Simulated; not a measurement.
# Bilayer P: surface electronic structure, part 2 of 2

Wanted: the bands by layer, the work function or ionisation potential, and valence spectra of bilayer P.

DFT, PBEsol, plane-wave PAW, default files, scalar-relativistic.

So far, work function, upper face (eV): step 2 (relaxing the atoms) 4.48.

## Step 3: Layer-resolved bands, DOS and potential (continued)

Window up to 2.2 eV. Shell moments, by row:

```
element  shell  occupied states an atom  centre of occupied part (eV)  rms width of occupied part (eV)  centre up to the window's top (eV)  rms width up to the window's top (eV)
      P     3s                    1.619                        -10.11                            4.123                              -9.045                                  5.153
      P     3p                    3.297                        -5.378                            3.433                              -3.873                                  4.164
```

The broadened DOS, unweighted empty DOS by E, zero at the Fermi level; read off at these points:

```
E (eV)  broadened DOS, unweighted empty DOS (states/eV/cell)
 -0.93                                                6.9e-6
 -0.82                                                5.1e-5
 -0.72                                                3.1e-4
 -0.62                                               0.00154
 -0.53                                               0.00624
 -0.42                                                0.0207
 -0.33                                                0.0573
 -0.23                                                 0.133
 -0.12                                                 0.264
 -0.03                                                 0.463
  0.07                                                 0.738
  0.17                                                  1.10
  0.28                                                  1.56
  0.38                                                  2.10
  0.47                                                  2.64
  0.57                                                  3.12
  0.68                                                  3.51
  0.78                                                  3.81
  0.88                                                  4.04
  0.97                                                  4.19
  1.07                                                  4.27
  1.18                                                  4.29
  1.27                                                  4.28
  1.38                                                  4.33
  1.48                                                  4.52
  1.57                                                  4.90
  1.68                                                  5.43
```

The spectra weight each projected shell by its atomic cross section (Dirac–Hartree–Slater) and angular factor, for unpolarised light with the analyser at 45° from the beam. Broadening, on top of any smearing of the DOS itself: a Gaussian of 0.3 eV and a Lorentzian of 0.05 eV plus 0 times the binding energy (full widths), Fermi edge at 77 K. Each atom is damped by exp[−depth/(λ cos θ)], θ = 75° from the normal, λ from the universal curve. Curves are cut 10 eV under the photon energy, above any shell that the free atom's threshold puts out of reach, or at the lower edge of the window: 11.2 eV at 21.2 eV, 17.8 eV at 60 eV, 17.8 eV at 1486.7 eV, 17.8 eV at 8047.8 eV and 17.8 eV at 9251.7 eV. Dipole terms alone, which is rough above 3 keV; no background, satellites or final-state effects.

How the area divides among the shells (%):

| shell | 21.2 eV | 60 eV | 1486.7 eV | 8047.8 eV | 9251.7 eV |
| --- | --- | --- | --- | --- | --- |
| P 3s | 4.9 | 31.0 | 66.6 | 89.5 | 90.6 |
| P 3p | 95.1 | 69.0 | 33.4 | 10.5 | 9.4 |

Cross sections used, in Mb an electron:

| shell | 21.2 eV | 60 eV | 1486.7 eV | 8047.8 eV | 9251.7 eV |
| --- | --- | --- | --- | --- | --- |
| P 3s | 0.075 | 0.18 | 7.5e-4 | 1.1e-5 | 7.2e-6 |
| P 3p | 0.40 | 0.17 | 1.6e-4 | 4.8e-7 | 2.9e-7 |

Regions along c: top from 12.9 to 18.7 Å, middle from 9.4 to 12.9 Å. The top region's edge passes close to a layer, so the weights are only a guide.

States with weight above 0.08 nearest the zero at X of the zone, within the window kept, -7.8 to 2.5 eV (levels that the program groups as degenerate share a row):

| E (eV) | weight, total | weight, top | weight, middle |
| --- | --- | --- | --- |
| -4.60 | 2.00 | 0.63 | 0.76 |
| -3.33 | 2.00 | 0.48 | 1.10 |
| -3.27 | 2.00 | 0.83 | 0.36 |
| -3.04 | 2.00 | 0.70 | 0.62 |
| -1.72 | 2.00 | 0.78 | 0.48 |
| -1.37 | 2.00 | 0.66 | 0.73 |
| 1.24 | 2.00 | 0.41 | 1.23 |
| 1.34 | 2.00 | 0.82 | 0.38 |
| 2.41 | 2.00 | 0.53 | 0.99 |

States with weight above 0.08 nearest the zero at Γ of the zone, within the window kept, -7.8 to 2.5 eV (levels that the program groups as degenerate share a row):

| E (eV) | weight, total | weight, top | weight, middle |
| --- | --- | --- | --- |
| -2.34 | 1.00 | 0.29 | 0.45 |
| -2.29 | 1.00 | 0.27 | 0.47 |
| -1.26 | 1.00 | 0.34 | 0.32 |
| -0.01 | 1.00 | 0.30 | 0.39 |
| 0.20 | 1.00 | 0.34 | 0.34 |
| 0.46 | 1.00 | 0.28 | 0.47 |
| 0.78 | 1.00 | 0.32 | 0.37 |
| 0.88 | 1.00 | 0.39 | 0.24 |
| 1.82 | 1.00 | 0.37 | 0.28 |
| 2.08 | 1.00 | 0.28 | 0.46 |

States with weight above 0.08 nearest the zero at Y of the zone, within the window kept, -7.8 to 2.5 eV (levels that the program groups as degenerate share a row):

```
E (eV)  weight, total  weight, top  weight, middle
 -5.55           2.00         0.75            0.52
 -5.40           2.00         0.66            0.73
 -3.46           2.00         0.48            1.10
 -3.44           2.00         0.71            0.61
 -2.93           2.00         0.84            0.33
 -2.59           2.00         0.56            0.89
  0.54           2.00         0.75            0.52
  0.64           2.00         0.56            0.94
  0.94           2.00         0.49            1.07
  1.24           2.00         0.79            0.43
```

States with weight above 0.08 nearest the zero at S of the zone, within the window kept, -7.8 to 2.5 eV (levels that the program groups as degenerate share a row):

```csv
E (eV),"weight, total","weight, top","weight, middle"
-6.08,4.00,1.17,1.73
-5.37,4.00,1.41,1.25
-2.13,4.00,1.25,1.53
1.85,4.00,1.39,1.29
```

The largest force component on a free atom is 0.079 eV/Å. The relaxation held a dispersion term that this run leaves out, so the two needn't agree; the term doesn't enter the levels. The work function differs by 0.10 eV from that of the relaxation's coarser mesh, a measure of the mesh error. At the Fermi level the DOS is 0.75 states/eV a cell, and on the broadened curves P 3p holds 84 % of the total there.

## Step 4: Field of 0.05 V/Å

A field of 0.05 V/Å is put across the sheets, as a gate would, with the atoms held; the dipole correction keeps the images out.

input.yaml reads:

```yaml
crystal:
  lattice:
    - [4.3793, 0.0, 0.0]
    - [0.0, 3.3164, 0.0]
    - [0.0, 0.0, 22.37276816]
  atoms:
    - { symbol: P, position: [0.4190247632, 0.5, 0.6568887599] }
    - { symbol: P, position: [0.0809752368, 0.0, 0.6568887599] }
    - { symbol: P, position: [0.9201979677, 0.0, 0.5618936653] }
    - { symbol: P, position: [0.5798020323, 0.5, 0.5618936653] }
    - { symbol: P, position: [0.4201979677, 0.0, 0.4381063347] }
    - { symbol: P, position: [0.0798020323, 0.5, 0.4381063347] }
    - { symbol: P, position: [0.9190247632, 0.5, 0.3431112401] }
    - { symbol: P, position: [0.5809752368, 0.0, 0.3431112401] }
kpoints:
  mp_grid: { grid: [6, 8, 1] }
  band_path:
    path:
      - [0.5, 0.0, 0.0]
      - [0.0, 0.0, 0.0]
      - [0.0, 0.5, 0.0]
      - [0.5, 0.5, 0.0]
      - [0.5, 0.0, 0.0]
    npoints: 12
scf:
  occupations: { method: fermi_dirac, width: 0.02 }
  n_extra_bands: 10
hamiltonian:
  xc: pbesol
  pseudopotentials: { kind: paw }
output:
  forces: true
  write_potential: true
  volumetric_format: []
  fatbands: true
efield:
  axis: 3
  dipole_correction: true
  amplitude: 0.05
```

On the command line:

```
$ dft run input.yaml --threads 4 --pin off --max-ram 11264MiB --backend cpu --events-out ev --progress --plain --runs-dir out
```

Wall time 17 s (4 threads of Arm Neoverse V2, shared host); peak memory 0.67 GiB.

This step gave:

```
free energy                         : -5920.0235 eV
energy at zero smearing             : -5920.0227 eV
smearing term TS                    : 0.001439 eV
symmetry operations                 : 4
dipole of the cell along the normal : 0.037 e*A
```

The electronic bands at the labelled points (eV, zero at the Fermi level; # counts the bands kept):

```csv
point,#8,#9,#10,#11,#12,#13,#14,#15
X,-1.72,-1.71,-1.37,-1.37,1.23,1.24,1.34,1.35
halfway,-2.59,-1.38,-1.16,-1.12,0.73,1.12,1.27,1.32
Γ,-2.34,-2.29,-1.26,-0.01,0.20,0.46,0.78,0.88
halfway,-2.60,-2.03,-1.34,-1.05,0.10,0.48,1.06,1.59
Y,-2.93,-2.93,-2.59,-2.59,0.54,0.54,0.64,0.64
halfway,-2.48,-2.48,-1.91,-1.91,1.01,1.01,1.31,1.31
S,-2.14,-2.14,-2.12,-2.12,1.85,1.85,1.86,1.86
halfway,-2.51,-2.50,-1.68,-1.67,1.83,1.84,2.38,2.39
X,-1.72,-1.71,-1.37,-1.37,1.23,1.24,1.34,1.35
```

Of the bands kept, 1 crosses the Fermi level on this path.

## Step 5: Field of 0.1 V/Å

A field of 0.1 V/Å is put across the sheets, as a gate would, with the atoms held; the dipole correction keeps the images out.

Changes to input.yaml since step 4:

```diff
@@ -38,2 +38,2 @@
   dipole_correction: true
-  amplitude: 0.05
+  amplitude: 0.1
```

It took 17 s on 4 threads; peak memory 0.67 GiB; 67 s of CPU time.

Numbers from this step:

```yaml
free_energy: -5920.0262 eV
energy_at_zero_smearing: -5920.0255 eV
smearing_term_ts: 0.001447 eV
dipole_of_the_cell_along_the_normal: 0.074 e*A
```

Electronic bands along the path, in eV, zero at the Fermi level; # counts the bands kept:

| point | #8 | #9 | #10 | #11 | #12 | #13 | #14 | #15 |
| --- | --- | --- | --- | --- | --- | --- | --- | --- |
| X | -1.73 | -1.70 | -1.37 | -1.37 | 1.23 | 1.25 | 1.33 | 1.36 |
| halfway | -2.59 | -1.38 | -1.17 | -1.12 | 0.73 | 1.12 | 1.27 | 1.32 |
| Γ | -2.33 | -2.29 | -1.26 | -0.01 | 0.20 | 0.46 | 0.78 | 0.88 |
| halfway | -2.60 | -2.03 | -1.34 | -1.05 | 0.10 | 0.48 | 1.06 | 1.59 |
| Y | -2.93 | -2.93 | -2.59 | -2.59 | 0.54 | 0.54 | 0.64 | 0.64 |
| halfway | -2.48 | -2.48 | -1.91 | -1.91 | 1.01 | 1.01 | 1.31 | 1.31 |
| S | -2.15 | -2.15 | -2.11 | -2.11 | 1.84 | 1.84 | 1.87 | 1.87 |
| halfway | -2.52 | -2.50 | -1.68 | -1.67 | 1.83 | 1.84 | 2.38 | 2.40 |
| X | -1.73 | -1.70 | -1.37 | -1.37 | 1.23 | 1.25 | 1.33 | 1.36 |

Of the bands kept, 1 crosses the Fermi level on this path.

## Step 6: Field of 0.2 V/Å

A field of 0.2 V/Å is put across the sheets, as a gate would, with the atoms held; the dipole correction keeps the images out.

Changes to input.yaml since step 5:

```diff
@@ -38,2 +38,2 @@
   dipole_correction: true
-  amplitude: 0.1
+  amplitude: 0.2
```

The job ended after 18 s (4 threads; peak memory 0.67 GiB; 69 s of CPU time).

This step gave:

| Property | Result |
| --- | --- |
| free energy | -5920.0374 eV |
| energy at zero smearing | -5920.0366 eV |
| smearing term TS | 0.001474 eV |
| Fermi energy | 1.279 eV |
| dipole of the cell along the normal | 0.148 e*A |

The electronic bands at the labelled points (eV, zero at the Fermi level; # counts the bands kept):

| point | #8 | #9 | #10 | #11 | #12 | #13 | #14 | #15 |
| --- | --- | --- | --- | --- | --- | --- | --- | --- |
| X | -1.74 | -1.69 | -1.37 | -1.37 | 1.21 | 1.25 | 1.32 | 1.38 |
| halfway | -2.58 | -1.38 | -1.18 | -1.11 | 0.73 | 1.12 | 1.27 | 1.33 |
| Γ | -2.33 | -2.29 | -1.26 | -0.01 | 0.19 | 0.46 | 0.78 | 0.89 |
| halfway | -2.60 | -2.02 | -1.34 | -1.05 | 0.10 | 0.48 | 1.06 | 1.60 |
| Y | -2.93 | -2.93 | -2.58 | -2.58 | 0.53 | 0.53 | 0.65 | 0.65 |
| halfway | -2.48 | -2.48 | -1.91 | -1.91 | 1.00 | 1.00 | 1.31 | 1.31 |
| S | -2.16 | -2.16 | -2.10 | -2.10 | 1.82 | 1.82 | 1.89 | 1.89 |
| halfway | -2.52 | -2.50 | -1.68 | -1.66 | 1.83 | 1.84 | 2.37 | 2.41 |
| X | -1.74 | -1.69 | -1.37 | -1.37 | 1.21 | 1.25 | 1.32 | 1.38 |

Of the bands kept, 1 crosses the Fermi level on this path.

## Step 7: Field of 0.3 V/Å

A field of 0.3 V/Å is put across the sheets, as a gate would, with the atoms held; the dipole correction keeps the images out.

Changes to input.yaml since step 6:

```diff
@@ -38,2 +38,2 @@
   dipole_correction: true
-  amplitude: 0.2
+  amplitude: 0.3
```

Elapsed: 18 s, on 4 threads; peak memory 0.67 GiB; 70 s of CPU time.

This step gave:

* free energy: -5920.0559 eV
* energy at zero smearing: -5920.0552 eV
* smearing term TS: 0.001515 eV
* Fermi energy: 1.275 eV
* dipole of the cell along the normal: 0.223 e*A

Electronic bands along the path, in eV, zero at the Fermi level; # counts the bands kept:

```
  point     #8     #9    #10    #11   #12   #13   #14   #15
      X  -1.75  -1.68  -1.37  -1.37  1.20  1.26  1.32  1.40
halfway  -2.58  -1.37  -1.19  -1.09  0.73  1.12  1.26  1.34
      Γ  -2.33  -2.29  -1.26   0.00  0.19  0.46  0.79  0.89
halfway  -2.60  -2.02  -1.34  -1.04  0.10  0.48  1.06  1.60
      Y  -2.93  -2.93  -2.58  -2.58  0.53  0.53  0.65  0.65
halfway  -2.48  -2.48  -1.90  -1.90  1.00  1.00  1.32  1.32
      S  -2.18  -2.18  -2.08  -2.08  1.80  1.80  1.91  1.91
halfway  -2.53  -2.49  -1.69  -1.65  1.82  1.84  2.36  2.42
      X  -1.75  -1.68  -1.37  -1.37  1.20  1.26  1.32  1.40
```

Of the bands kept, 1 crosses the Fermi level on this path.

## Step 8: Field of 0.4 V/Å

A field of 0.4 V/Å is put across the sheets, as a gate would, with the atoms held; the dipole correction keeps the images out.

Changes to input.yaml since step 7:

```diff
@@ -38,2 +38,2 @@
   dipole_correction: true
-  amplitude: 0.3
+  amplitude: 0.4
```

The job ended after 18 s (4 threads; peak memory 0.66 GiB; 71 s of CPU time).

Numbers from this step:

```yaml
free_energy: -5920.0819 eV
energy_at_zero_smearing: -5920.0811 eV
smearing_term_ts: 0.001563 eV
fermi_energy: 1.271 eV
dipole_of_the_cell_along_the_normal: 0.297 e*A
```

Electronic bands along the path, in eV, zero at the Fermi level; # counts the bands kept:

```csv
point,#8,#9,#10,#11,#12,#13,#14,#15
X,-1.76,-1.67,-1.36,-1.36,1.19,1.25,1.33,1.42
halfway,-2.57,-1.37,-1.19,-1.08,0.73,1.11,1.26,1.35
Γ,-2.32,-2.28,-1.26,0.00,0.19,0.46,0.79,0.90
halfway,-2.61,-2.02,-1.35,-1.03,0.10,0.48,1.06,1.60
Y,-2.93,-2.93,-2.57,-2.57,0.52,0.52,0.66,0.66
halfway,-2.48,-2.48,-1.90,-1.90,1.00,1.00,1.32,1.32
S,-2.19,-2.19,-2.06,-2.06,1.79,1.79,1.93,1.93
halfway,-2.53,-2.48,-1.69,-1.64,1.82,1.85,2.35,2.43
X,-1.76,-1.67,-1.36,-1.36,1.19,1.25,1.33,1.42
```

Of the bands kept, 1 crosses the Fermi level on this path.

## Step 9: What came out

```json
{
 "work function": "4.38 eV"
}
```

In words: The Fermi level of bilayer P lies 4.38 eV below the vacuum. At 21.2 eV the valence spectrum has its highest listed peaks within 10.8 eV at 1.9 eV (P 3p), 2.5 eV (P 3p), 4.1 eV (P 3p), 4.8 eV (P 3p) and 5.8 eV (P 3p). At 1486.7 eV the valence spectrum has its highest listed peaks within 17.4 eV at 4.2 eV (P 3p), 9.8 eV (P 3s), 10.3 eV (P 3s), 13.1 eV (P 3s) and 13.8 eV (P 3s). The shell named is the one with most of the intensity, cross sections included, not always the one with most states there. In the main run, from 1486.7 eV towards hard X-rays the P 3s share grows by 24 points, as its cross section falls more slowly with photon energy than those of the shells it gains on. The in-plane lattice is the parent's, not this functional's own. Small or evenly spaced maxima in the DOS and spectra can be ripples of the k-mesh.

[Logs are printed without paths, hosts, clocks, repeated set-up lines and the standing remarks that a program may print on its own settings, such as how far it seeks lower states.]

[Hosts, paths, dates, database ids (printed as entryN), source tags and the programs' standing remarks are cut or masked in the printed files.]

[Maps of the electrostatic potential energy from the program leave out the sawtooth potential of an applied field or a dipole correction, so their vacuum need not be flat; work functions include it.]
